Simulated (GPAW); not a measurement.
# Optical response of AlAs

Wanted: where AlAs starts to absorb, how strongly, and its refractive index.

Main program and level: GPAW 26.7.0; DFT, PBE, plane-wave PAW (GPAW data sets), scalar-relativistic, RPA, optical limit.

### Step 1. The structure

Symmetry: F-43m, No. 216, cubic system. The conventional cell has a = 5.661 Å, b = 5.661 Å, c = 5.661 Å, α = 90.00°, β = 90.00°, γ = 90.00°. As has 4 Al at 2.45 Å nearest. Nearest to Al lie 4 As at 2.45 Å. Farther neighbours are not listed.

Coordinates:

```cif
data_structure
_symmetry_space_group_name_H-M 'F-43m'
_symmetry_Int_Tables_number 216
_cell_length_a 5.6608
_cell_length_b 5.6608
_cell_length_c 5.6608
_cell_angle_alpha 90.000
_cell_angle_beta 90.000
_cell_angle_gamma 90.000
_cell_volume 181.40
loop_
_atom_site_label
_atom_site_type_symbol
_atom_site_symmetry_multiplicity
_atom_site_Wyckoff_symbol
_atom_site_fract_x
_atom_site_fract_y
_atom_site_fract_z
_atom_site_occupancy
As1 As 4 c 0.25000 0.25000 0.25000 1
Al1 Al 4 a 0.00000 0.00000 0.00000 1
```

### Step 2. Bands for the response

The response needs many more empty bands than the density does.

This step: DFT, PBE, plane-wave PAW (GPAW data sets), scalar-relativistic, bands at fixed density (GPAW 26.7.0).

The input, nscf.py:

```python
from ase.dft.bandgap import bandgap
from gpaw import GPAW, FermiDirac

calc = GPAW('gs.gpw').fixed_density(kpts={'size': (13, 13, 13), 'gamma': True}, nbands=37, convergence={'bands': 31},
                                    occupations=FermiDirac(0.001), txt='nscf.txt')
print('gap (eV)', bandgap(calc, output=None)[0])
print('direct gap (eV)', bandgap(calc, direct=True, output=None)[0])
print('top band over the Fermi level (eV)', min(calc.get_eigenvalues(kpt=k)[30] for k in range(len(calc.get_ibz_k_points()))) - calc.get_fermi_level())
calc.write('full.gpw', mode='all')
```

Started as:

```sh
OMP_NUM_THREADS=1 python nscf.py
```

Numbers of over 12 decimals in the logs are rounded to 6 here.

Log:

```text
Diagonalizing LCAO Hamiltonian
Converting LCAO to pw mode
convergence criteria:
- Maximum integral of absolute [eigenst]ate change: 4e-08 eV^2 / valence electron
maximum number of iterations: 150

SCF iterations
|iter     |      energy | eigst |  dens |
|iter:   1||             | +3.80 |       |
|iter:   2||             | +2.17 |       |
|iter:   3||             | +0.51 |       |
|iter:   4||             | -0.55 |       |
|iter:   5||             | -1.78 |       |
|iter:   6||             | -2.81 |       |
|iter:   7||             | -3.75 |       |
|iter:   8||             | -4.60 |       |
|iter:   9||             | -5.15 |       |
|iter:  10||             | -5.64 |       |
|iter:  11||             | -6.11 |       |
|iter:  12||             | -6.53 |       |
|iter:  13||             | -6.95 |       |
|iter:  14||             | -7.46c|       |
SCF steps: 14
  __  _  _
 | _ |_)|_||  |
 |__||  | ||/\| - 26.7.0

Versions:
  Python: 3.12.14
  ASE:    3.29.0
  Numpy:  2.5.5
  Scipy:  1.18.1
  Libxc:  7.0.0

Input parameters:
  mode=PW(ecut=550.0),
  convergence={'bands': 31},
  gpts=array([24, 24, 24]),
  kpts=MonkhorstPack(size=(13, 13, 13), gamma=True),
  maxiter=150,
  nbands=37,
  occupations=Occupations(name='fermi-dirac', width=0.001, fixmagmom=False),
  parallel={},
  xc=XC(name='PBE')

--- standard output ---
gap (eV) 1.463738
direct gap (eV) 2.063491
top band over the Fermi level (eV) 31.802707
```

Wall time 1.9 min (1 thread of Arm Neoverse V1, shared host); peak memory 0.23 GiB.

This step gave:

```
gap on the k-mesh      : 1.464 eV
direct gap on the mesh : 2.063 eV
```

### Step 3. Dielectric function, RPA

Local fields let the induced charge screen the field inside the cell, which as a rule lowers ε, most along directions where the density is uneven.

This step: DFT, PBE, plane-wave PAW (GPAW data sets), scalar-relativistic, RPA, optical limit (GPAW 26.7.0).

The input, df.py:

```python
from gpaw.response.df import DielectricFunction

df = DielectricFunction('full.gpw', frequencies={'type': 'nonlinear', 'domega0': 0.03, 'omega2': 8},
                        ecut=70,
                        eta=0.12,
                        nbands=31,
                        txt='df.txt')
for direction in ['x']:
    df.get_dielectric_function(xc='RPA', direction=direction, filename=f'df_{direction}.csv')
```

Started as:

```sh
OMP_NUM_THREADS=1 python df.py
```

Log:

```text
Using integrator: PointIntegrator
NonLinearFrequencyDescriptor(from 0.000 to 51.018 eV, 468 points)
Nonperiodic BCs:  [False False False]
Using integrator: PointIntegrator
NonLinearFrequencyDescriptor(from 0.000 to 51.018 eV, 468 points)
Nonperiodic BCs:  [False False False]

Calculating chi0 body with:
    Ground state adapter containing:
    Number of spins: 1
    Number of kpoints: 2197
    Number of irreducible kpoints: 84
    Number of completely occupied states: 4
    Number of partially occupied states: 4

    Linear response parametrization:
    q_c: [0.0, 0.0, 0.0]
    Number of frequency points: 468
    Planewave cutoff: 70.0
    Number of bands: 31
    Number of planewaves: 59
    Broadening (eta): 0.12

Integrating chi0 body.

Symmetries of q_c:
    Direct symmetries (Uq -> q): 24
    Indirect symmetries (TUq -> q): 24
In total 48 allowed symmetries.

84 groups of equivalent kpoints. 96.176604% reduction.

Integral kind: spectral function

Calculating chi0 optical extensions with:
    Ground state adapter containing:
    Number of spins: 1
    Number of kpoints: 2197
    Number of irreducible kpoints: 84
    Number of completely occupied states: 4
    Number of partially occupied states: 4

    Linear response parametrization:
    Number of frequency points: 468
    Planewave cutoff: 70.0
    Number of bands: 31
    Number of planewaves: 59
    Broadening (eta): 0.12
Integrating chi0 head and wings.

Symmetries of q_c:
    Direct symmetries (Uq -> q): 24
    Indirect symmetries (TUq -> q): 24
In total 48 allowed symmetries.

84 groups of equivalent kpoints. 96.176604% reduction.

Integral kind: spectral function wings
```

The job ended after 9.9 s (1 thread; peak memory 0.28 GiB).

Read-outs, printed or worked out from the files:

| Item | Value |
| --- | --- |
| electronic dielectric constant ε∞, mean over x, y and z (by symmetry where fewer were run) | 8.547 |
| main peak of Im epsilon, first axis | 4.197 eV |

Some rows of df_x.csv (energy; Re and Im without local fields; Re and Im with them):

```text
0.000000, 9.810242, 0.000000, 8.547524, -0.000000
0.429336, 9.901441, 0.051891, 8.623031, 0.042966
0.878195, 10.209036, 0.116177, 8.877785, 0.096263
1.347938, 10.836289, 0.215151, 9.398143, 0.178882
1.840057, 12.081731, 0.477028, 10.440182, 0.407531
2.356191, 14.212539, 1.085926, 12.159871, 0.920790
2.898142, 18.999734, 5.128883, 16.012774, 4.230057
3.467895, 16.734447, 11.539918, 13.746788, 9.390269
4.067647, 16.750589, 29.180331, 15.709692, 20.558277
4.699832, -1.501541, 21.811827, 1.733238, 17.892382
5.367152, -3.395729, 11.836207, -2.149024, 9.483829
6.072622, -3.807359, 8.600774, -2.033898, 6.996399
6.819608, -4.501003, 4.471714, -3.560256, 4.363646
7.611886, -3.710593, 2.908722, -2.933397, 2.978521
8.453705, -2.996877, 2.022402, -2.426502, 2.285853
9.349861, -2.297286, 1.634011, -1.747789, 1.850401
10.305790, -1.760549, 1.064994, -1.418918, 1.359519
11.327680, -1.230212, 0.598301, -1.105437, 0.793782
12.422601, -0.669739, 0.442413, -0.582225, 0.491947
13.598673, -0.403751, 0.344700, -0.303848, 0.378153
```

Values under the direct gap are tails of Lorentzian lines. Table of Im ε, E ∥ x by photon energy; read off at these points:

```csv
photon energy (eV),"Im ε, E ∥ x"
0.000,0
0.250,0.0246
0.500,0.0505
0.750,0.0795
1.000,0.114
1.250,0.158
1.500,0.220
1.750,0.331
2.000,0.725
2.250,0.767
2.500,1.62
2.750,2.37
3.000,6.83
3.250,6.45
3.500,9.31
3.750,11.6
4.000,16.7
4.200,25.7
4.250,24.5
4.500,15.0
4.750,18.6
5.000,12.5
5.250,9.40
5.500,10.3
5.750,7.86
6.000,6.68
6.250,8.04
6.500,5.93
6.750,4.62
7.000,4.34
7.250,4.04
7.500,3.30
7.750,2.71
8.000,2.94
8.250,3.09
8.500,2.23
8.750,2.12
9.000,2.23
9.250,1.86
9.500,1.77
9.750,1.49
10.000,1.47
10.250,1.37
10.500,1.21
10.750,1.11
11.000,0.966
11.250,0.818
11.500,0.664
11.750,0.691
12.000,0.720
12.250,0.490
12.500,0.534
12.750,0.529
13.000,0.412
13.250,0.384
13.500,0.381
13.750,0.353
```

Re ε, E ∥ x against photon energy:

```csv
photon energy (eV),"Re ε, E ∥ x"
0.0,8.55
0.5,8.65
1.0,8.98
1.5,9.65
2.0,10.9
2.5,13.1
3.0,15.4
3.5,13.8
4.0,16.5
4.5,1.89
5.0,-4.85
5.5,-2.80
6.0,-2.40
6.5,-4.88
7.0,-3.17
7.5,-3.05
8.0,-1.90
8.5,-2.28
9.0,-2.01
9.5,-1.77
10.0,-1.45
10.5,-1.40
11.0,-1.23
11.5,-1.04
12.0,-0.875
12.5,-0.537
13.0,-0.504
13.5,-0.319
```

Values under the direct gap are tails of Lorentzian lines. The loss function −Im 1/ε at q → 0, E ∥ x by energy loss; read off at these points:

energy loss (eV), loss function −Im 1/ε at q → 0, E ∥ x and a bar:
```
      0.0       0.00 
      0.5       0.00 
      1.0       0.00 
      1.5       0.00 
      2.0       0.01 
      2.5       0.01 
      3.0       0.02 
      3.5       0.03 #
      4.0       0.03 #
      4.5       0.07 #
      5.0       0.07 #
      5.5       0.09 ##
      6.0       0.13 ###
      6.5       0.10 ##
      7.0       0.15 ###
      7.5       0.16 ###
      8.0       0.24 #####
      8.5       0.22 ####
      9.0       0.25 #####
      9.5       0.28 #####
     10.0       0.34 #######
     10.5       0.35 #######
     11.0       0.39 ########
     11.5       0.44 #########
     12.0       0.56 ###########
     12.5       0.93 ##################
     13.0       0.97 ###################
     13.5       1.54 ##############################
```

The refractive index n and extinction k by photon energy:

```csv
photon energy (eV),n,k
0.0,2.92,0
0.5,2.94,0.00859
1.0,3.00,0.0190
1.5,3.11,0.0353
2.0,3.30,0.110
2.5,3.63,0.223
3.0,4.02,0.850
3.5,3.90,1.19
4.0,4.47,1.86
4.5,2.92,2.57
5.0,2.07,3.02
5.5,1.99,2.60
6.0,1.53,2.18
6.5,1.18,2.51
7.0,1.05,2.07
7.5,0.850,1.94
8.0,0.894,1.64
8.5,0.674,1.65
9.0,0.704,1.58
9.5,0.606,1.46
10.0,0.553,1.33
10.5,0.476,1.28
11.0,0.408,1.18
11.5,0.312,1.06
12.0,0.359,1.00
12.5,0.332,0.804
13.0,0.271,0.760
13.5,0.299,0.639
```

The reflectivity at normal incidence, E ∥ x has structure finer than the step of the table below, so its rows give means over 0.5 eV, whole bins alone (the curve runs from 0 to 14.0 eV). Peaks (eV: height): 4.29: 55.2, 4.89: 56.4, 5.71: 52.8, 6.49: 57.2, 8.39: 52.9, 11.56: 56.5, 12.18: 55.9.

Reflectivity at normal incidence, E ∥ x against photon energy; means over each step:

photon energy (eV), reflectivity at normal incidence, E ∥ x (%) and a bar from the least value:
```
      0.5       24.3 
      1.0       25.0 #
      1.5       26.4 ##
      2.0       28.5 ####
      2.5       32.0 ########
      3.0       36.5 ############
      3.5       39.3 ###############
      4.0       47.2 #######################
      4.5       49.9 ##########################
      5.0       54.1 ##############################
      5.5       49.8 ##########################
      6.0       47.2 #######################
      6.5       54.2 ##############################
      7.0       51.2 ###########################
      7.5       52.4 ############################
      8.0       45.6 #####################
      8.5       50.3 ##########################
      9.0       47.6 #######################
      9.5       48.7 ########################
     10.0       48.1 ########################
     10.5       49.3 #########################
     11.0       51.8 ############################
     11.5       53.7 #############################
     12.0       50.1 ##########################
     12.5       48.0 ########################
     13.0       49.6 #########################
     13.5       43.8 ####################
```

From ε follow the optical constants at some laser and lamp lines:

```csv
wavelength (nm),n,k,R (%),1/α
1550,2.97,0.014,24.6,8.5 µm
1064,3.03,0.023,25.3,3.6 µm
633,3.29,0.094,28.5,538 nm
532,3.47,0.125,30.5,338 nm
308,4.52,1.987,47.5,12 nm
248,2.07,3.021,55.4,6.5 nm
193,1.37,2.585,55.5,5.9 nm
```

Below the direct gap, k and the depth come from the tails of the Lorentzian lines, not from transitions.

Rows near the edge hang on the gap, which this functional as a rule makes too small, and phonon-assisted absorption is left out.

### Step 4. Results

```json
{
 "electronic dielectric constant ε∞, mean over x, y and z (by symmetry where fewer were run) (RPA)": "8.55",
 "main peak of Im epsilon, first axis": "4.20 eV"
}
```

**Reading.** At this level (PBE, RPA) AlAs has ε∞ = 8.55 and n = 2.97 at 1550 nm, and Im ε peaks at 4.2 eV. On the mesh the gap is 1.46 eV and the least direct gap 2.06 eV, so on this mesh the band edges lie at different points. Local fields change the static value along x from 9.81 to 8.55 (-13 %). Distinct maxima of Im ε, read by a parabola through the highest points, lie at 4.20 eV (26), 4.76 eV (19), 5.50 eV (10) and 6.27 eV (8.0). Excitons and phonon-assisted transitions are missing; PBE gaps are as a rule too small, which pulls the onset down and ε∞ up. The sum runs over mesh points, so small or evenly spaced maxima can still be ripples of the mesh.

[Machine, clock and banner lines and Python warnings are left out of the logs.]

[Logs are printed without paths, hosts, clocks, repeated set-up lines and the standing remarks that a program may print on its own settings, such as how far it seeks lower states.]

[Hosts, paths, dates, database ids (printed as entryN), source tags and the programs' standing remarks are cut or masked in the printed files.]
